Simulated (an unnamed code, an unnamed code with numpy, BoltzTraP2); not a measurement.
## What limits the mobility in BaC2

Estimate the carrier mobilities of BaC2 from masses, dielectric constants, phonons and deformation potentials. The cell was relaxed beforehand at this level; its volume lies 7.0 % under that of the starting entry.

Calculated with the unnamed code; DFT PBEsol, scalar-relativistic, plane waves, PAW.

### Step 1. Starting point

The structure is trigonal, space group R-3m (No. 166). Conventional cell: a = 5.085 Å, b = 5.085 Å, c = 7.361 Å, α = 90.00°, β = 90.00°, γ = 120.00°. Nearest to Ba lie 14 C at 3.00 to 3.48 Å. Nearest to C lie 4 C at 1.27 to 3.17 Å and 7 Ba at 3.00 to 3.48 Å. Farther neighbours are not listed.

### Step 2. Tight relaxation

The runs that follow take small differences, which need a base closer to rest than an ordinary relaxation gives.

File input.yaml:

```yaml
crystal:
  lattice:
    - [2.542510341, 1.4679190298, 2.4535676714]
    - [-2.542510341, 1.4679190298, 2.4535676714]
    - [0.0, -2.9358380595, 2.4535676714]
  atoms:
    - { symbol: Ba, position: [1.0, 0.0, 0.0] }
    - { symbol: C, position: [0.5859399432, 0.5859399432, 0.5859399432] }
    - { symbol: C, position: [0.4140600568, 0.4140600568, 0.4140600568] }
kpoints:
  mp_grid: { grid: [9, 9, 9] }
hamiltonian:
  xc: pbesol
scf:
  occupations: { method: fixed }
output:
  forces: true
  stress: true
  eigenvalues: true
relax:
  adjacent_minimum: "off"
  f_tol: 0.001
  max_steps: 60
  cell: { stress_tol: 0.01 }
```

On the command line:

```sh
$ dft run input.yaml --threads 2 --pin off --max-ram 5120MiB --backend cpu --events-out ev --progress --plain --runs-dir out
```

Numbers of over 12 decimals in the logs are rounded to 6 here.

Output:

```text
Engine: dft, aarch64-unknown-linux-gnu
Pseudopotentials: kind: paw
Pseudopotential: Ba, paw, valence charge 10, recommended cutoff 420 eV (normal), Ba.paw
Pseudopotential: C, paw, valence charge 4, recommended cutoff 420 eV (normal), C.paw
Functional definition: PBEsol
  exchange = pbesol_x
  correlation = pbesol_c
Crystal: 3 atoms, lattice volume = 54.943 Å³
[...]
F+E_penalty+E_count = -6355.44157190 eV   max|allowed force component| = 4.306e-4 eV/Å   (the final SCF, on the basis selected at the relaxed cell)
  cell:  # Å, volume = 54.9150 Å³
    - [2.541696, 1.467449, 2.453881]
    - [-2.541696, 1.467449, 2.453881]
    - [0, -2.934897, 2.453881]
  atoms:
    - { symbol: Ba, position: [1.0, 5.551115123125783e-17, 0.0] }
    - { symbol: C, position: [0.585928, 0.585928, 0.585928] }
    - { symbol: C, position: [0.414072, 0.414072, 0.414072] }
[key lines of the parts left out:]
SCF converged after 7 iterations
Free energy (F): -6355.441572 eV
Fermi energy:    7.574382 eV
P = ⅓ Tr σ = -0.0011 GPa (-0.011 kbar)
```

Elapsed: 7.7 s, on 2 threads of Arm Neoverse V2, shared host; peak memory 0.36 GiB.

Little changed from the start: no atom moved by 0.005 Å and no cell edge by 0.1 %.

Numbers from this step:

- free energy: -6355.4416 eV
- pressure: -0.001080 GPa
- energy per atom: -2118.4805 eV
- volume per atom: 18.31 Å³
- VBM k: 0.4444, 0.4444, -0.4444
- CBM k: 0, 0, 0
- gap on the ground-state mesh: 1.216 eV
- direct gap on the ground-state mesh: 2.038 eV

### Step 3. Effective masses

The curvature is taken from levels at small steps around each extremum, in 13 directions and at two step lengths.

File input.yaml:

```yaml
crystal:
  lattice:
    - [2.5416956291, 1.4674486557, 2.4538814768]
    - [-2.5416956291, 1.4674486557, 2.4538814768]
    - [0.0, -2.9348973113, 2.4538814769]
  atoms:
    - { symbol: Ba, position: [1.0, 0.0, 0.0] }
    - { symbol: C, position: [0.5859284659, 0.5859284659, 0.5859284659] }
    - { symbol: C, position: [0.4140715341, 0.4140715341, 0.4140715341] }
kpoints:
  mp_grid: { grid: [9, 9, 9] }
hamiltonian:
  xc: pbesol
scf:
  occupations: { method: gaussian, width: 0.01 }
  n_extra_bands: 9
output:
  eigenvalues: true
  eigenstates:
    kpoints:
      - [0.0, 0.0, 0.0]
      - [0.003236187, -0.003236187, 0.0]
      - [0.001868414, 0.001868414, -0.003736827]
      - [0.003124379, 0.003124379, 0.003124379]
      - [0.003609498, -0.000967162, -0.002642336]
      - [0.000967162, -0.003609498, 0.002642336]
      - [0.0044976, -7.9061e-05, 0.00220927]
      - [7.9061e-05, -0.0044976, -0.00220927]
      [... 98 more points cut here ...]
checkpoint:
  read: start.run
  write: ck
  compress: false
  write_wavefunctions: false
  write_every: 100000
```

Output:

```text
Warning: checkpoint.read: basis.xc_grid differs: saved 2, current 1 (points along each axis for each point of the dense box; where the key is left out runs that use forces, runs that use the stress, dielectric runs by a finite field, finite-displacement phonons, runs of phonons.displacement_patterns under a GGA or a meta-GGA, phonons by method: dfpt, dielectric runs by the response, runs on support functions, runs on [...]
[...]
--- Band table (eV; the first three rows and the last of 85) ---
  k-point 0: bands = [... 5 lower, 5.1037, 5.4408, 6.7522, 6.7522, 8.7903, 8.7903, 12.8665, 12.8665, ... 5 higher]
  k-point 1: bands = [... 5 lower, 4.7380, 5.6037, 6.6723, 6.7231, 8.9045, 9.2572, 12.7691, 13.0168, ... 5 higher]
  k-point 2: bands = [... 5 lower, 4.1479, 5.7021, 6.4759, 6.7474, 9.2343, 10.3719, 12.4915, 13.3678, ... 5 higher]
  k-point 84: bands = [... 5 lower, 2.6300, 4.4204, 4.5037, 7.5744, 13.5442, 14.0523, 14.7141, 15.1061, ... 5 higher]
[key lines of the parts left out:]
SCF converged after 7 iterations
Free energy (F): -6355.441593 eV
Fermi energy:    8.182412 eV
```

Wall time 4.1 s (2 threads); peak memory 0.35 GiB.

Numbers from this step:

| Item | Value |
| --- | --- |
| gap | 1.182 eV |
| least direct gap at the extrema | 2.038 eV |

Principal masses from central differences at 0.008 and 0.03 1/Å; none where several bands meet, where no mass tensor could be fitted or where the gap at the point is too small for a parabola. Band extrema:

| band | point | k1 | k2 | k3 | valleys in the zone | degeneracy | E - E_VBM (eV) | direct gap there (eV) | m1 (m_e) | m2 (m_e) | m3 (m_e) | DOS mass of one valley (m_e) | conductivity mass (m_e) | non-parabolicity (1/eV) |
| --- | --- | --- | --- | --- | --- | --- | --- | --- | --- | --- | --- | --- | --- | --- |
| conduction | Γ | 0 | 0 | 0 | 1 | 2 | 1.182 | 2.038 | - | - | - | - | - | - |
| valence | T | -0.5 | -0.5 | -0.5 | 1 | 1 | 0 | 6.6 | 0.479 | 5.36 | 5.37 | 2.4 | 1.22 | - |

The refined gap is 1.182 eV, 34 meV under the value on the ground-state mesh, which misses an extremum. Spin–orbit coupling is left out, and with these heavy atoms it can move the edges and change the masses.

### Step 4. Deformation potentials

Levels of different cells share no zero. Differences between bands need none; single edges are taken against the potential at the nuclei.

This step: DFT PBEsol, scalar-relativistic, plane waves, PAW (unnamed code with numpy post-processing).

This step gave:

* modulus for uniform scaling (Voigt): 54.6 GPa
* conduction volume potential: 4.022 eV, from the electrostatic potential at the nuclei
* valence volume potential: 0.913 eV, from the electrostatic potential at the nuclei
* longitudinal constants: 86.2, 86.2, 127.9 GPa, along x, y and z of the run's Cartesian frame, ions relaxed
* effective acoustic potentials: 4.83, 0.91 eV, electrons and holes, as the scattering model takes them: the volume part, with a shear part where a uniaxial potential or b and d were obtained; below cubic symmetry the r.m.s. over the strain directions that were run, each counted once
* bulk modulus: 52.7 GPa
* volume deformation potential of the gap: 3.109 eV, dE_gap/dlnV
* pressure coefficient of the gap: -51.6 meV/GPa

Central differences at +-0.005; hydro per unit volume strain; mean over a degenerate set; potential at the nuclei: smooth potential under a Gaussian of 0.2 Å, mean over atoms; neither reference gives absolute potentials. Deformation, by row:

| strain | band | point | kx (Å⁻¹) | ky (Å⁻¹) | kz (Å⁻¹) | dE/d(strain), from the electrostatic potential at the nuclei (eV) | the same from the deepest semicore band (eV) | lowest branch less the mean (eV) | highest branch less the mean (eV) |
| --- | --- | --- | --- | --- | --- | --- | --- | --- | --- |
| hydro | conduction | Γ | 0 | 0 | 0 | 4.022 | - | 0 | 0 |
| hydro | valence | T | 0 | 0 | -1.28 | 0.913 | - | - | - |
| xx | conduction | Γ | 0 | 0 | 0 | 3.006 | - | -0.89 | 0.89 |
| xx | valence | T | 0 | 0 | -1.28 | 0.96 | - | - | - |
| zz | conduction | Γ | 0 | 0 | 0 | 6.072 | - | 0 | 0 |
| zz | valence | T | 0 | 0 | -1.28 | 0.867 | - | - | - |

One per cent more volume, by uniform scaling, moves the gap of 1.18 eV by +31 meV.

### Step 5. Zone-centre phonons and dielectric response

The response to fields and displacements at Γ gives ε∞, the Born charges and the optical modes.

This step: DFT PBEsol, scalar-relativistic, plane waves, PAW (unnamed code).

input.yaml, the sections that differ from step 3:

```yaml
scf:
  occupations: { method: fixed }
output:
  eigenvalues: true
phonons:
  method: dfpt
  dielectric: true
  rigid_motions: translations
# crystal, kpoints, hamiltonian: as in step 3
# checkpoint: removed
```

Output:

```text
[...]
Crystal: 3 atoms, lattice volume = 54.915 Å³
Basis set: ecut = 420 eV, 1083 PW (Γ), exchange–correlation on 54×54×54 points (8 copies of the dense FFT grid, shifted against one another)
Bands: 13, of which v1, the nominal top of the filled ones, is band 9 counted from 1 (8 counted from 0)
Symmetry: 12 space group operations
k-points: 205 of 729 (irreducible under 2 space group operations, time reversal used)
[...]
optical modes at Γ + LO–TO along q̂ = [1.0000, 0.0000, 0.0000]:
      ω (cm⁻¹)  modes    IR ((D/Å)²/amu)
[...]
optical modes at Γ + LO–TO along q̂ = [0.0000, 1.0000, 0.0000]:
      ω (cm⁻¹)  modes    IR ((D/Å)²/amu)
[...]
optical modes at Γ + LO–TO along q̂ = [0.0000, 0.0000, 1.0000]:
      ω (cm⁻¹)  modes    IR ((D/Å)²/amu)
        168.51      2            17.6330
        290.71      1             8.0861
        299.82      2             0.0000
       1823.68      1             0.0000
[key lines of the parts left out:]
SCF converged after 8 iterations
Free energy (F): -6355.441572 eV
Fermi energy:    7.574380 eV
```

The job ended after 66 s (2 threads; peak memory 0.87 GiB).

Numbers from this step:

```
point group : -3m
```

ε∞:

```
4.70 0.00 0.00
0.00 4.70 0.00
0.00 0.00 5.46
```

ε₀ (ions relaxed, fixed cell):

```
16.76  0.00  0.00
 0.00 16.76  0.00
 0.00  0.00 17.09
```

Born charge (rows field, columns displacement) (e), principal values of the symmetric part by kind of site:

| atom | atoms with these values | low | middle | high | mean |
| --- | --- | --- | --- | --- | --- |
| Ba1 | 1 | 2.68 | 2.80 | 2.80 | 2.76 |
| C2 | 2 | -1.40 | -1.40 | -1.34 | -1.38 |

In full for C2:

```
-1.40  0.00  0.00
 0.00 -1.40  0.00
 0.00  0.00 -1.34
```

Transverse modes. Infrared lines, with heights relative to the strongest:

```csv
position (cm⁻¹),label,"IR intensity ((D/A)^2/amu), degenerate modes summed, relative"
164,A2u,46
168,Eu,100
300,Eg,0.0
1824,A1g,0.0
```

No LO-TO term; unit eigenvectors of the mass-weighted matrix. Modes at Γ, with each element's share of the kinetic energy:

```csv
mode,frequency (cm⁻¹),symmetry,Ba %,C %
1,0.0,-,85,15
2,0.0,-,85,15
3,0.0,-,85,15
4,164.3,A2u,15,85
5,168.5,Eu,15,85
6,168.5,Eu,15,85
7,299.8,Eg,0,100
8,299.8,Eg,0,100
9,1823.7,A1g,0,100
```

Displacements in mode 4 (164.3 cm⁻¹), the largest set to 1:
```
Ba1  0.00  0.00 -0.17
C2   0.00  0.00  1.00
C3   0.00  0.00  1.00
```

Displacements in mode 8 (299.8 cm⁻¹), the largest set to 1:
```
Ba1  0.00  0.00  0.00
C2   1.00  0.00  0.00
C3  -1.00  0.00  0.00
```

The ions raise the dielectric constant from 4.95 to 16.9, as means over the axes. At Γ itself the modes leave out the LO-TO term; with it the longitudinal polar modes lie above their transverse partners.

### Step 6. Polaron and mobility models

The masses and dielectric data now enter closed formulas: Feynman's polaron for polar coupling, and, with the potentials and the stiffness, relaxation times for acoustic, polar and impurity scattering.

This step: DFT PBEsol, scalar-relativistic, plane waves, PAW (unnamed code with numpy post-processing).

Numbers from this step:

```yaml
electron_hydrogenic_level: 23.1 meV, effective-mass donor or acceptor, conductivity mass and static constant
electron_bohr_radius: 18.5 Å
```

Parabolic valleys; elastic rates added, polar scattering with in-scattering (Rode's ladder). Electrons at 300 K, model:

```csv
n = N_ionised (cm^-3),mobility (cm²/Vs),|S| (uV/K),conductivity (S/cm),power factor (uW/cm K²)
1.00e15,48.7,1030,0.00781,0.00828
1.00e16,48.6,832,0.0779,0.0538
1.00e17,47.8,634,0.766,0.308
1.00e18,44.5,441,7.13,1.39
1.00e19,38,257,60.9,4.02
1.00e20,36.1,108,579,6.76
```

Isotropic Froehlich model, one effective LO mode; binding, v, w, mass and radius near 0 K, while the mobility takes v and w at 300 K. Polarons, by row:

```
 carrier  Froehlich alpha  alpha hw (meV)  Feynman binding energy (meV)     v     w  model mass v²/w² (band masses)  radius (Å)  Hellwarth mobility at 300 K (cm²/Vs)
electron             1.98              76                          78.5   3.2  2.67                            1.43        23.9                                  25.9
    hole             4.16             160                           171  3.69  2.27                            2.63        7.37                                  2.78
```

300 K, model. Table of mobility, electron, mobility by carriers:

| carriers (cm^-3) | mobility, electron, mobility (cm²/Vs) |
| --- | --- |
| 1.0e15 | 48.7 |
| 1.0e16 | 48.6 |
| 1.0e17 | 47.8 |
| 1.0e18 | 44.5 |
| 1.0e19 | 38 |
| 1.0e20 | 36.1 |

Models at n = N_ionised = 1e16 cm^-3; no intervalley or optical deformation scattering. The electron mobility by temperature; values in cm²/Vs:

```csv
temperature (K),Hellwarth polaron,acoustic,polar optical,impurity,total
100,252,7010,1520,23000,1080
150,77.4,3820,300,37400,267
200,44.3,2480,125,53200,117
300,25.9,1350,50.7,88200,48.6
400,19.9,877,32.9,1.3e5,31.6
500,16.9,627,25.8,1.7e5,24.6
700,13.8,379,19.7,2.6e5,18.5
```

Models at n = N_ionised = 1e16 cm^-3; no intervalley or optical deformation scattering. Hole mobility, Hellwarth polaron against temperature:

```csv
temperature (K),"hole mobility, Hellwarth polaron (cm²/Vs)"
100,26.2
150,7.95
200,4.55
300,2.78
400,2.25
500,2.01
700,1.76
```

Formulas: α = (e²/4πε₀ħ)(1/ε∞ − 1/ε₀)√(m/2ħω) with the density-of-states mass of one valley; Feynman's variational v and w at temperature (Ōsaka), with Hellwarth's mobility on the conductivity mass; acoustic rate ∝ D² kT g(E)/C; Brooks–Herring impurities; elastic rates added at each energy, and the polar term solved with its in-scattering on Rode's ladder of energies E ± ħω; hydrogenic level 13.6 eV · m/ε₀² on the conductivity mass. The relaxation-time rows were computed again from the same inputs, since a first pass had left out the in-scattering and read low.

The models took:

| Item | Value |
| --- | --- |
| masses from | DFT PBEsol, scalar-relativistic, plane waves, PAW  |
| coupling from | DFT PBEsol, scalar-relativistic, plane waves, PAW  |
| ε∞ | 4.951  |
| ε static | 16.87  |
| LO energy | 38.32 meV, effective (Hellwarth-Biaggio B) |
| longitudinal modulus | 100.1 GPa |
| potential reference | electrostatic potential at the nuclei  |
| electron DOS mass | 0.544 m_e, one valley and band |
| electron conductivity mass | 0.484 m_e |
| electron valleys or bands | 2  |
| electron deformation potential | 4.83 eV (0.5 at least) |
| hole DOS mass | 2.4 m_e, one valley and band |
| hole conductivity mass | 1.22 m_e |
| hole valleys or bands | 1  |

### Step 7. Outcome

```
electron polaron                           : α = 1.98, binding 78.5 meV, Hellwarth mobility (polar modes) 25.9 cm²/Vs at 300 K
hole polaron                               : α = 4.16, binding 171 meV, Hellwarth mobility (polar modes) 2.78 cm²/Vs at 300 K
electron mobility, model, 300 K, 1e17 cm⁻³ : 47.8 cm²/Vs
electron hydrogenic level                  : 23.1 meV, effective-mass donor or acceptor, conductivity mass and static constant
electron bohr radius                       : 18.5 Å
```

What this shows: The relaxation-time mobilities include in-scattering, computed again from the inputs after a first pass without it. Both carriers couple with intermediate strength, and form large polarons of raised mass. No relaxation-time mobility is given for the hole: its polar coupling is too strong for a scattering picture. The continuum model cannot tell whether a carrier traps itself on a few atoms, as holes do in many halides and oxides. Two models stand side by side: the polaron model dresses the carrier and counts polar modes alone, while the relaxation-time model keeps the bare mass and adds acoustic and impurity scattering, so their mobilities need not agree. Hellwarth's formula also reads low where kT is well under the phonon energy, by about 3kT/2ħω. For electrons at 300 K and 1e16 cm⁻³ the polar optical scattering limits the model's mobility. The pressure coefficient in the table follows from the strain along each axis, since pressure strains this cell unevenly. The masses differ strongly by direction, which one averaged mobility hides. These are closed-form models on parabolic, isotropic bands, good for trends. They leave out intervalley, optical deformation and piezoelectric scattering, so where polar coupling is weak the mobilities can be several times too high, for holes up to ten times. Semilocal functionals usually give gaps that are too small, and light masses that are too light along with them. Spin–orbit coupling is left out, which can shift and split bands of the heavier elements. Below cubic symmetry pressure strains the axes unequally, so the pressure coefficient is built from the potentials along the axes and differs from −a/B.

[Launcher and loader lines and one remark on files are left out of these logs.]

[Logs are printed without paths, hosts, clocks, repeated set-up lines and the standing remarks that a program may print on its own settings, such as how far it seeks lower states.]

[Hosts, paths, dates, database ids (printed as entryN), source tags and the programs' standing remarks are cut or masked in the printed files.]
